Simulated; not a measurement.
# V_N-Sb_Al in AlN (F-43m), charge −1

Aim: the structure, spin and electronic states of V_N-Sb_Al in AlN (F-43m) with charge −1. The model is a cell of 54 host atoms with 1 site emptied and Sb put on another atom's site.

Main program and level: unnamed code; plane-wave PAW DFT, r2SCAN; relaxation and single points of a defect supercell at fixed charge in a uniform background.

## 1. Starting point

The cell holds 53 atoms: 26 Al, 26 N and 1 Sb. Cell: a = 9.269 Å, b = 9.269 Å, c = 9.269 Å, α = 60.0°, β = 60.0°, γ = 60.0°. It derives from AlN (space group F-43m). Nearest the centre at fractional (0.375, 0.375, 0.542): Sb28 at 0.95 Å, Al27 at 2.38 Å, Al32 at 2.38 Å, Al44 at 2.38 Å, N24 at 2.38 Å, N12 at 2.38 Å, N29 at 2.38 Å, N16 at 3.23 Å. The cell carries charge −1.

Structure file:

```xyz
53
Lattice="0.0000 6.5542 6.5542 6.5542 0.0000 6.5542 6.5542 6.5542 0.0000" Properties=species:S:1:pos:R:3 pbc="T T T"
Al    0.0000    0.0000    0.0000
N     1.0924    1.0924    1.0924
Al    2.1847    2.1847    0.0000
N     3.2771    3.2771    1.0924
Al    4.3695    4.3695    0.0000
N     5.4618    5.4618    1.0924
Al    2.1847    0.0000    2.1847
N     3.2771    1.0924    3.2771
Al    4.3695    2.1847    2.1847
N     5.4618    3.2771    3.2771
Al    6.5542    4.3695    2.1847
N     7.6466    5.4618    3.2771
Al    4.3695    0.0000    4.3695
N     5.4618    1.0924    5.4618
Al    6.5542    2.1847    4.3695
N     7.6466    3.2771    5.4618
Al    8.7389    4.3695    4.3695
N     9.8313    5.4618    5.4618
Al    0.0000    2.1847    2.1847
N     1.0924    3.2771    3.2771
Al    2.1847    4.3695    2.1847
N     3.2771    5.4618    3.2771
Al    4.3695    6.5542    2.1847
N     5.4618    7.6466    3.2771
Al    2.1847    2.1847    4.3695
N     3.2771    3.2771    5.4618
Al    4.3695    4.3695    4.3695
Sb    6.5542    6.5542    4.3695
N     7.6466    7.6466    5.4618
Al    4.3695    2.1847    6.5542
N     5.4618    3.2771    7.6466
Al    6.5542    4.3695    6.5542
N     7.6466    5.4618    7.6466
Al    8.7389    6.5542    6.5542
N     9.8313    7.6466    7.6466
Al    0.0000    4.3695    4.3695
N     1.0924    5.4618    5.4618
Al    2.1847    6.5542    4.3695
N     3.2771    7.6466    5.4618
Al    4.3695    8.7389    4.3695
N     5.4618    9.8313    5.4618
Al    2.1847    4.3695    6.5542
N     3.2771    5.4618    7.6466
Al    4.3695    6.5542    6.5542
N     5.4618    7.6466    7.6466
Al    6.5542    8.7389    6.5542
N     7.6466    9.8313    7.6466
Al    4.3695    4.3695    8.7389
N     5.4618    5.4618    9.8313
Al    6.5542    6.5542    8.7389
N     7.6466    7.6466    9.8313
Al    8.7389    8.7389    8.7389
N     9.8313    9.8313    9.8313
```

The host's dielectric constants go in as inputs: 4.64 for the electrons alone, 8.51 with the ions, computed on the host (DFPT, PBEsol, on the r2SCAN cell), and a cell off the functional's own equilibrium shifts the ionic part.

The cell's shortest repeat is 9.3 Å.

## 2. Geometry, r2SCAN

Random displacements of about 0.05 Å break the site symmetry at the start, so that the relaxation can reach a distorted minimum if there is one. Forces are taken at one point at (¼, ¼, ¼). The cell holds 1 electron more than the neutral one, with a uniform background that keeps it neutral on the whole.

Input file qm1.relax/input.yaml:

```yaml
crystal:
  lattice:
    - [0.0, 6.55418986, 6.55418986]
    - [6.55418986, 0.0, 6.55418986]
    - [6.55418986, 6.55418986, 0.0]
  atoms:
    - { symbol: Al, position: [0.0, 0.0, 0.0] }
    - { symbol: "N", position: [0.08333333, 0.08333333, 0.08333333] }
    - { symbol: Al, position: [0.0, 0.0, 0.33333333] }
    - { symbol: "N", position: [0.08333333, 0.08333333, 0.41666667] }
    - { symbol: Al, position: [0.0, 0.0, 0.66666667] }
    - { symbol: "N", position: [0.08333333, 0.08333333, 0.75] }
    - { symbol: Al, position: [0.0, 0.33333333, 0.0] }
    - { symbol: "N", position: [0.08333333, 0.41666667, 0.08333333] }
    - { symbol: Al, position: [0.0, 0.33333333, 0.33333333] }
    - { symbol: "N", position: [0.08333333, 0.41666667, 0.41666667] }
    - { symbol: Al, position: [0.0, 0.33333333, 0.66666667] }
    - { symbol: "N", position: [0.08333333, 0.41666667, 0.75] }
    - { symbol: Al, position: [0.0, 0.66666667, 0.0] }
    - { symbol: "N", position: [0.08333333, 0.75, 0.08333333] }
    - { symbol: Al, position: [0.0, 0.66666667, 0.33333333] }
    - { symbol: "N", position: [0.08333333, 0.75, 0.41666667] }
    - { symbol: Al, position: [0.0, 0.66666667, 0.66666667] }
    - { symbol: "N", position: [0.08333333, 0.75, 0.75] }
    - { symbol: Al, position: [0.33333333, 0.0, 0.0] }
    - { symbol: "N", position: [0.41666667, 0.08333333, 0.08333333] }
    - { symbol: Al, position: [0.33333333, 0.0, 0.33333333] }
    - { symbol: "N", position: [0.41666667, 0.08333333, 0.41666667] }
    - { symbol: Al, position: [0.33333333, 0.0, 0.66666667] }
    - { symbol: "N", position: [0.41666667, 0.08333333, 0.75] }
    - { symbol: Al, position: [0.33333333, 0.33333333, 0.0] }
    - { symbol: "N", position: [0.41666667, 0.41666667, 0.08333333] }
    - { symbol: Al, position: [0.33333333, 0.33333333, 0.33333333] }
    - { symbol: Sb, position: [0.33333333, 0.33333333, 0.66666667] }
    - { symbol: "N", position: [0.41666667, 0.41666667, 0.75] }
    - { symbol: Al, position: [0.33333333, 0.66666667, 0.0] }
    - { symbol: "N", position: [0.41666667, 0.75, 0.08333333] }
    - { symbol: Al, position: [0.33333333, 0.66666667, 0.33333333] }
    - { symbol: "N", position: [0.41666667, 0.75, 0.41666667] }
    - { symbol: Al, position: [0.33333333, 0.66666667, 0.66666667] }
    - { symbol: "N", position: [0.41666667, 0.75, 0.75] }
    - { symbol: Al, position: [0.66666667, 0.0, 0.0] }
    - { symbol: "N", position: [0.75, 0.08333333, 0.08333333] }
    - { symbol: Al, position: [0.66666667, 0.0, 0.33333333] }
    - { symbol: "N", position: [0.75, 0.08333333, 0.41666667] }
    - { symbol: Al, position: [0.66666667, 0.0, 0.66666667] }
    - { symbol: "N", position: [0.75, 0.08333333, 0.75] }
    - { symbol: Al, position: [0.66666667, 0.33333333, 0.0] }
    - { symbol: "N", position: [0.75, 0.41666667, 0.08333333] }
    - { symbol: Al, position: [0.66666667, 0.33333333, 0.33333333] }
    - { symbol: "N", position: [0.75, 0.41666667, 0.41666667] }
    - { symbol: Al, position: [0.66666667, 0.33333333, 0.66666667] }
    - { symbol: "N", position: [0.75, 0.41666667, 0.75] }
    - { symbol: Al, position: [0.66666667, 0.66666667, 0.0] }
    - { symbol: "N", position: [0.75, 0.75, 0.08333333] }
    - { symbol: Al, position: [0.66666667, 0.66666667, 0.33333333] }
    - { symbol: "N", position: [0.75, 0.75, 0.41666667] }
    - { symbol: Al, position: [0.66666667, 0.66666667, 0.66666667] }
    - { symbol: "N", position: [0.75, 0.75, 0.75] }
  host:
    repeats: [3, 3, 3]
    atoms:
      - { symbol: Al, position: [0.0, 0.0, 0.0] }
      - { symbol: "N", position: [0.25, 0.25, 0.25] }
total_charge: -1
basis:
  ecutwfc: 500
  xc_grid: 2
hamiltonian:
  xc: r2scan
  pseudopotentials: { kind: paw, paw: { folder: soft_1 } }
kpoints:
  mp_grid: { grid: [1, 1, 1], shift: [0.25, 0.25, 0.25] }
scf:
  occupations: { method: fixed }
  max_iter: 60
output:
  forces: true
  charged_corrections:
    epsilon: 4.64
    static_epsilon: 8.51
    defect_position: [0.375, 0.375, 0.541667]
relax:
  f_tol: 0.02
  max_steps: 80
  random_displacement: { amplitude: 0.05, seed: 7185 }
checkpoint:
  write: "../qm1.relax.run"
  compress: false
  write_wavefunctions: true
  write_every: 100000
```

The run is started by

```console
$ dft run input.yaml --threads 4 --pin off --max-ram 7536MiB --backend cpu --events-out ev --progress --plain --runs-dir out
```

Numbers of over 12 decimals in the logs are rounded to 6 here.

The log of the run:

```text
[... repeated set-up lines and file paths are left out, and long positions are rounded to six places ...]
Engine: dft, x86_64-unknown-linux-gnu
Pseudopotentials: kind: paw
Pseudopotential: Al, paw, valence charge 3, recommended cutoff 500 eV (meta_gga), soft_1/Al.paw
Pseudopotential: N, paw, valence charge 5, recommended cutoff 500 eV (meta_gga), soft_1/N.paw
Pseudopotential: Sb, paw, valence charge 15, recommended cutoff 500 eV (meta_gga), soft_1/Sb.paw
Functional definition: r2SCAN
  parameter k0 = 0.174
  parameter k1 = 0.065
  parameter a1 = 4.9479
  exchange = r2scan_x(k0 = k0, k1 = k1, a1 = a1)
  correlation = r2scan_c
Crystal: 53 atoms, lattice volume = 563.102 Å³
Basis set: ecut = 500 eV, 14331 PW (Γ), exchange–correlation on 144×144×144 points (8 copies of the dense FFT grid, shifted against one another)
Bands: 165, of which v1, the nominal top of the filled ones, is band 112 counted from 1 (111 counted from 0)
Symmetry: 1 space group operations
k-points: 1
Non-local potential: Al, projectors of the file, l = 0: 2, l = 1: 2, l = 2: 1
Non-local potential: N, projectors of the file, l = 0: 2, l = 1: 2, l = 2: 1
Non-local potential: Sb, projectors of the file, l = 0: 2, l = 1: 2, l = 2: 2, l = 3: 1
PAW form: soft (Blöchl's): semilocal exchange-correlation on the pseudo side does not see the compensation charge
PAW frozen core: Al, regenerated for the run's functional (the file was generated under x = pbe(κ = 0.804, μ = 0.219515), c = pbe(β = 0.066725))
PAW frozen core: N, regenerated for the run's functional (the file was generated under x = pbe(κ = 0.804, μ = 0.219515), c = pbe(β = 0.066725))
PAW frozen core: Sb, regenerated for the run's functional (the file was generated under x = pbe(κ = 0.804, μ = 0.219515), c = pbe(β = 0.066725))
PAW one-centre angular grid: Al, 302 points (default); XC on 160 Gauss nodes
PAW one-centre angular grid: N, 302 points (default); XC on 160 Gauss nodes
PAW one-centre angular grid: Sb, 590 points (default); XC on 160 Gauss nodes
Initial density: superposition of atomic densities (chi_scale 0.1, normalization cell, long waves kept (reshape's long-wave potential 0.25 eV rms))
Initial wavefunctions: pseudopotential atomic-orbital guess
Functional: x = r2scan, c = r2scan; τ floored in thin density (d = 2e-4 eV/Å³)
SCF iter   1: F=—  HF=-30637.610638 eV  |F-HF|=—  |Δ(HF+E_count)|=         —  Δρ=1.27e-1  dr2=1.14e2  dr2_τ=1.38e1  ethr=3.10e-3  ⟨swp⟩=4.0  Hψ=563  notcnv=0  defer=51
preconditioner: auto → Resta (q_TF=auto, 2.340 Å⁻¹)  ε∞=3.3  [insulator: Δε(μ)=0.158 eV  Ē_g=14.991 eV  n_scr=112 (ndim 8)  ℏωp=22.9 eV  f_vac=0.000  ε∞_Penn≈3.3]
SCF iter   2: F=—  HF=-30610.983257 eV  |F-HF|=—  |Δ(HF+E_count)|=    2.66e1  Δρ=4.60e-2  dr2=8.41e0  dr2_τ=2.46e0  ethr=3.10e-3  ⟨swp⟩=4.0  Hψ=400  notcnv=0  defer=50
SCF iter   3: F=—  HF=-30613.165281 eV  |F-HF|=—  |Δ(HF+E_count)|=    2.18e0  Δρ=2.43e-2  dr2=2.72e0  dr2_τ=1.21e-1  ethr=3.10e-3  ⟨swp⟩=3.0  Hψ=285  notcnv=0  defer=51
SCF iter   4: F=—  HF=-30613.786936 eV  |F-HF|=—  |Δ(HF+E_count)|=   6.22e-1  Δρ=1.41e-2  dr2=2.35e0  dr2_τ=7.41e-2  ethr=1.21e-3  ⟨swp⟩=3.0  Hψ=232  notcnv=0  defer=51
SCF iter   5: F=—  HF=-30613.466986 eV  |F-HF|=—  |Δ(HF+E_count)|=   3.20e-1  Δρ=6.26e-3  dr2=4.74e-1  dr2_τ=5.05e-3  ethr=1.05e-3  ⟨swp⟩=4.0  Hψ=200  notcnv=0  defer=51
SCF iter   6: F=—  HF=-30613.414291 eV  |F-HF|=—  |Δ(HF+E_count)|=   5.27e-2  Δρ=4.80e-3  dr2=2.78e-1  dr2_τ=2.41e-3  ethr=2.11e-4  ⟨swp⟩=2.0  Hψ=175  notcnv=0  defer=51
SCF iter   7: F=—  HF=-30613.390079 eV  |F-HF|=—  |Δ(HF+E_count)|=   2.42e-2  Δρ=3.60e-3  dr2=2.15e-1  dr2_τ=2.41e-3  ethr=1.24e-4  ⟨swp⟩=2.0  Hψ=120  notcnv=0  defer=51
SCF iter   8: F=—  HF=-30613.426379 eV  |F-HF|=—  |Δ(HF+E_count)|=   3.63e-2  Δρ=1.00e-2  dr2=1.27e0  dr2_τ=9.47e-3  ethr=9.60e-5  ⟨swp⟩=2.0  Hψ=199  notcnv=0  defer=51  recentre
SCF iter   9: F=—  HF=-30613.382553 eV  |F-HF|=—  |Δ(HF+E_count)|=   4.38e-2  Δρ=1.86e-3  dr2=4.03e-2  dr2_τ=6.48e-4  ethr=9.60e-5  ⟨swp⟩=2.0  Hψ=120  notcnv=0  defer=51
SCF iter  10: F=—  HF=-30613.383796 eV  |F-HF|=—  |Δ(HF+E_count)|=   1.24e-3  Δρ=1.82e-3  dr2=4.00e-2  dr2_τ=1.78e-4  ethr=1.80e-5  ⟨swp⟩=2.0  Hψ=119  notcnv=0  defer=51
SCF iter  11: F=—  HF=-30613.381909 eV  |F-HF|=—  |Δ(HF+E_count)|=   1.89e-3  Δρ=1.35e-3  dr2=2.31e-2  dr2_τ=1.11e-4  ethr=1.79e-5  ⟨swp⟩=2.0  Hψ=118  notcnv=0  defer=51
SCF iter  12: F=—  HF=-30613.381549 eV  |F-HF|=—  |Δ(HF+E_count)|=   3.60e-4  Δρ=1.24e-3  dr2=1.94e-2  dr2_τ=1.13e-4  ethr=1.03e-5  ⟨swp⟩=1.0  Hψ=116  notcnv=0  defer=49
SCF iter  13: F=—  HF=-30613.380864 eV  |F-HF|=—  |Δ(HF+E_count)|=   6.85e-4  Δρ=1.07e-3  dr2=1.46e-2  dr2_τ=7.86e-5  ethr=8.65e-6  ⟨swp⟩=1.0  Hψ=116  notcnv=0  defer=49
SCF iter  14: F=—  HF=-30613.379984 eV  |F-HF|=—  |Δ(HF+E_count)|=   8.80e-4  Δρ=7.57e-4  dr2=6.87e-3  dr2_τ=5.47e-5  ethr=6.50e-6  ⟨swp⟩=2.0  Hψ=117  notcnv=0  defer=49
SCF iter  15: F=—  HF=-30613.379373 eV  |F-HF|=—  |Δ(HF+E_count)|=   6.11e-4  Δρ=5.97e-4  dr2=4.23e-3  dr2_τ=2.55e-5  ethr=3.07e-6  ⟨swp⟩=1.0  Hψ=165  notcnv=0  defer=49
SCF iter  16: F=—  HF=-30613.382751 eV  |F-HF|=—  |Δ(HF+E_count)|=   3.38e-3  Δρ=1.04e-2  dr2=1.39e0  dr2_τ=8.19e-3  ethr=1.89e-6  ⟨swp⟩=2.0  Hψ=225  notcnv=0  defer=51  recentre
[...]
relax step  16: F+E_penalty+E_count = -30618.99386935 eV  Δ(F+E_penalty+E_count) = -2.291e-1 eV  max|allowed force component| = 3.128e-1 eV/Å  Δτ_max = 0.0975 Å  (9 SCF iters, accepted)
relax step  17: F+E_penalty+E_count = -30619.02301879 eV  Δ(F+E_penalty+E_count) = -2.915e-2 eV  max|allowed force component| = 2.686e-1 eV/Å  Δτ_max = 0.0564 Å  (6 SCF iters, dr2 threshold 2.16e-5 eV, accepted)
relax step  18: F+E_penalty+E_count = -30619.02968278 eV  Δ(F+E_penalty+E_count) = -6.664e-3 eV  max|allowed force component| = 1.947e-1 eV/Å  Δτ_max = 0.0350 Å  (6 SCF iters, dr2 threshold 1.59e-5 eV, accepted)
relax step  19: F+E_penalty+E_count = -30619.03922266 eV  Δ(F+E_penalty+E_count) = -9.540e-3 eV  max|allowed force component| = 2.261e-2 eV/Å  Δτ_max = 0.0168 Å  (5 SCF iters, dr2 threshold 1.99e-5 eV, accepted)
relax step  20: F+E_penalty+E_count = -30619.03922400 eV  Δ(F+E_penalty+E_count) = -1.348e-6 eV  max|allowed force component| = 2.268e-2 eV/Å  Δτ_max = 0.0000 Å  (4 SCF iters, accepted)
[...]
relax step  21: F+E_penalty+E_count = -30619.03937365 eV  Δ(F+E_penalty+E_count) = -1.496e-4 eV  max|allowed force component| = 7.230e-3 eV/Å  Δτ_max = 0.0029 Å  (5 SCF iters, accepted)
NSCF: frozen V_eff on 1 k-points
the band table was solved once a step of the walk had ended and its energy, with any forces and stress, was formed, with the checks that follow a solve (934 applications of the Hamiltonian). They found nothing against the state; [...]
iter 1 solved again at ethr=4.24e-11 eV; its pass at ethr=3.10e-3 eV (dr2=9.51e-8 eV) is discarded
SCF iter   1: F=—  HF=-30619.039374 eV  |F-HF|=—  |Δ(HF+E_count)|=         —  Δρ=4.35e-6  dr2=9.50e-8  dr2_τ=8.72e-9  ethr=4.24e-11  ⟨swp⟩=1.0  Hψ=459  notcnv=0
SCF iter   2: F=-30619.039374 eV  HF=-30619.039374 eV  |F-HF|=8.75e-9  |Δ(HF+E_count)|=   1.51e-8  Δρ=2.56e-6  dr2=3.28e-8  dr2_τ=1.52e-9  ethr=4.24e-11  ⟨swp⟩=4.0  Hψ=394  notcnv=0
SCF 22 converged in 2 iterations: F = -30619.039374 eV  dr2 = 3.28e-8
NSCF: frozen V_eff on 1 k-points
the band table was solved once a step of the walk had ended and its energy, with any forces and stress, was formed, with the checks that follow a solve (640 applications of the Hamiltonian). They found nothing against the state; [...]
SCF converged after 2 iterations
Free energy (F): -30619.039374 eV
Harris-Foulkes:  -30619.039374 eV  (|F-HF|=8.75e-9)
Internal energy: -30619.039374 eV  (E = F + TS)
E sigma→0 (E₀):  -30619.039374 eV
Fermi energy:    9.649823 eV
--- Per-component energies (eV) ---
  E_band       = 186.472402
  E_kinetic    = 4298.292322
  E_local      = -7242.131603  (includes V_loc(G=0)·N_el)
  E_nonlocal   = 1532.215219
  E_hartree    = 2811.938650
  E_xc         = -2605.573185
  E_vxc        = -3175.405720  (∫ρ·V_xc dr)
  E_paw        = -20304.197210  (= ΣΔE_a)
  E_vpaw       = -1019.878355  (= ΣTr[D̂ρ^β])
  E_aug_tail   = -0.000022  (compensation charges beyond the density's cutoff)
  E_vtau       = 169.503098  (kinetic-family band-sum trace: ∫τ·v_τ [+ j·A + Jᵃ·Aᵃ] dr)
  E_ewald      = -9107.758107
  E_core_change = -1.825438  (= ΣΔE_core)
  E_smearing   = -0.000000  (= −TS)
  E_closure    = -0.000000  (closes the sum)
  E_deformation_potential = -17.366223  (in the stress; not in F)
  Σ components = -30619.039374   (vs F -30619.039374, Δ=0.00e0)
--- Forces (eV/Å), atoms counted from 1 ---
  atom   1  Al     0.00197926     0.00077120     0.00205682
  atom   2  N     -0.00037339     0.00053577    -0.00048109
  [... 9 atoms left out ...]
  atom  12  N     -0.00485810    -0.00413352     0.00364881
  [... 11 atoms left out ...]
  atom  24  N      0.00074636    -0.00715794     0.00528265
  [... 2 atoms left out ...]
  atom  27  Al     0.00504939     0.00409881    -0.00025900
  atom  28  Sb     0.00321860     0.00102360     0.00145898
  atom  29  N     -0.00075061    -0.00113484     0.00720462
  [... 2 atoms left out ...]
  atom  32  Al     0.00319660    -0.00118775    -0.00124512
  atom  33  N     -0.00180709    -0.00031087    -0.00550386
  atom  34  Al    -0.00594570     0.00457989    -0.00337624
  [... 9 atoms left out ...]
  atom  44  Al     0.00211441     0.00498173    -0.00204500
  [... 1 atom left out ...]
  atom  46  Al     0.00366302    -0.00565538    -0.00233538
  [... 7 atoms left out ...]
  max |Σ_I F_I| component: 2.42e-3 eV/Å
--- Charged-cell corrections in eV (Makov–Payne, q = -1.000 e, ε = 8.510) ---
  F (periodic)     = -30619.039374  (uncorrected; the corrections below are reported, never added to it)
  E_corr1          = +0.295917  (monopole, q²α_M/2εL)
  F Makov-Payne    = -30618.743457  (F + E_corr1; no measured alignment; for a localised charge, not one spread in a band: unchecked)
  no potential alignment in this run, which stands beside a crystal: run the host's input off dft write-host-input, and read the two finished runs by dft place-levels (neither reads a slab, a wire or a sheet, whose cell leaves a vacuum)
--- Band table (eV) ---
  k-point 0: bands = ["-19.9113", "-19.8829", "-19.8636", "-19.7272", [... 157 left out ...] "18.4005", "18.4773", "18.5905", "18.7550"]
--- Relaxed structure (21 steps of the walk, 18 accepted, 0 SCFs on fresh bases) ---
  F+E_penalty+E_count = -30619.03937365 eV   max|allowed force component| = 7.230e-3 eV/Å
  atoms:
    - { symbol: Al, position: [1.9938855830009343e-5, 0.000692, -0.001679] }
    - { symbol: N, position: [0.083752, 0.084427, 0.081467] }
    [... 9 atoms left out ...]
    - { symbol: N, position: [0.064471, 0.422411, 0.756553] }
    [... 11 atoms left out ...]
    - { symbol: N, position: [0.421778, 0.064931, 0.756659] }
    [... 2 atoms left out ...]
    - { symbol: Al, position: [0.320222, 0.320933, 0.342576] }
    - { symbol: Sb, position: [0.370785, 0.371499, 0.561656] }
    - { symbol: N, position: [0.422368, 0.423068, 0.757467] }
    [... 2 atoms left out ...]
    - { symbol: Al, position: [0.318527, 0.685986, 0.344546] }
    - { symbol: N, position: [0.419357, 0.759700, 0.416190] }
    - { symbol: Al, position: [0.333335, 0.666449, 0.667717] }
    [... 9 atoms left out ...]
    - { symbol: Al, position: [0.685312, 0.319229, 0.344512] }
    [... 1 atom left out ...]
    - { symbol: Al, position: [0.665747, 0.334010, 0.667736] }
    [... 7 atoms left out ...]
```

Wall time 2.2 min (4 threads of Intel Xeon Platinum 8223CL at 3.00GHz (Skylake/Cascade Lake), shared host); peak memory 1.3 GiB; 8.1 min of CPU time.

Relaxation path:

```
step  energy less that of the first step (eV)  largest force component (eV/Å)
   1                                   0.0000                          6.0560
   2                                  -3.3392                          2.6056
   3                                  -4.4226                          1.2741
   4                                  -4.6845                          0.5300
   5                                  -4.5925                          1.1736
   6                                  -4.7849                          0.2691
   7                                  -4.7419                          0.5362
   8                                  -4.8067                          0.0646
   9                                  -4.8095                          0.0924
  10                                  -4.8112                          0.0533
  11                                  -4.8135                          0.0406
  12                                  -4.8531                          1.3473
  13                                  -4.9592                          1.2868
  14                                  -5.3857                          0.6660
  15                                  -5.3074                          1.7493
  16                                  -5.6148                          0.3128
  17                                  -5.6439                          0.2686
  18                                  -5.6506                          0.1947
  19                                  -5.6601                          0.0226
  20                                  -5.6601                          0.0227
  21                                  -5.6603                          0.0072
```

Relaxation steps 5, 7, 15 were tried and not accepted.

The atoms that moved most (Å, from the sites as typed, ahead of the random displacement, the mean shift of all atoms taken out):

```
atom      dx      dy      dz  length
Sb28  -0.442  -0.442   0.493   0.796
Al32   0.196  -0.023   0.027   0.200
Al44  -0.023   0.196   0.027   0.199
Al27  -0.024  -0.025  -0.170   0.173
 N29   0.087   0.087   0.077   0.145
 N24  -0.081   0.078  -0.090   0.144
 N12   0.077  -0.080  -0.089   0.142
 N33   0.057   0.015   0.079   0.098
```

The largest force component ends at 0.0072 eV/Å, within the tolerance of 0.02 eV/Å. The energy fell by 5.66 eV, counted from the randomly displaced start.

The atoms nearest to the centre after the run:

```
atom  distance (Å)
Sb28         0.158
Al27         2.456
Al44         2.466
Al32         2.470
 N24         2.512
 N12         2.514
 N29         2.521
Al46         3.233
Al40         3.233
Al34         3.236
Al17         3.239
Al23         3.242
Al11         3.245
```

(Continued in part 2 of 2.)

[Logs are printed without paths, hosts, clocks, repeated set-up lines and the standing remarks that a program may print on its own settings, such as how far it seeks lower states.]

[Hosts, paths, dates, database ids (printed as entryN), source tags and the programs' standing remarks are cut or masked in the printed files.]

[A defect's name tells the site on which it was built; relaxed atoms can leave that site.]

[For some hosts the program warned that the k-mesh of the response run may be too coarse for force constants and the static dielectric constant; such warnings are not shown here.]
